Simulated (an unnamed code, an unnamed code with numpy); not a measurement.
Records of electronic-structure calculations.

```
SnO2: band edges, effective masses and transport
1.0
     4.74253    0.00000    0.00000
     0.00000    5.75001    0.00000
     0.00000    0.00000    5.24745
Sn O
4 8
Direct
  0.50000 0.66643 0.75000
  0.00000 0.83357 0.25000
  0.50000 0.33357 0.25000
  0.00000 0.16643 0.75000
  0.73086 0.60557 0.07772
  0.23086 0.89443 0.92228
  0.76914 0.89443 0.57772
  0.26914 0.60557 0.42228
  0.73086 0.39443 0.57772
  0.23086 0.10557 0.42228
  0.76914 0.10557 0.07772
  0.26914 0.39443 0.92228
# method: DFT PBEsol, scalar-relativistic, plane waves, PAW; PAW set soft_1
# program: the unnamed code and the unnamed code with numpy post-processing
# settings of one run: cutoff 600 eV, 6×4×4 k-mesh, fixed occupations, PAW set soft 1
# cost: 7 runs, 3.3 min in all on 4 threads of Arm Neoverse V1, shared host (the runs of this entry)
# notes: Semilocal functionals usually give gaps that are too small, and light masses that are too light along with them. Spin–orbit coupling is left out, which can shift and split bands of the heavier elements.
# gap: 1.254 eV, indirect
# valence-band maximum: Γ–X at 0.78
# conduction-band minimum: Γ
# electron masses (mₑ): 0.172, 0.173, 0.174
# hole masses (mₑ): 1.32, 1.83, 15.9
# hole valleys: 2
# Seebeck coefficient at 300 K, p-type 1e19 cm⁻³ (x, y, z): 631, 578, 662 µV/K
```

[Launcher and loader lines and one remark on files are left out of these logs.]

[Logs are printed without paths, hosts, clocks, repeated set-up lines and the standing remarks that a program may print on its own settings, such as how far it seeks lower states.]

[Hosts, paths, dates, database ids (printed as entryN), source tags and the programs' standing remarks are cut or masked in the printed files.]
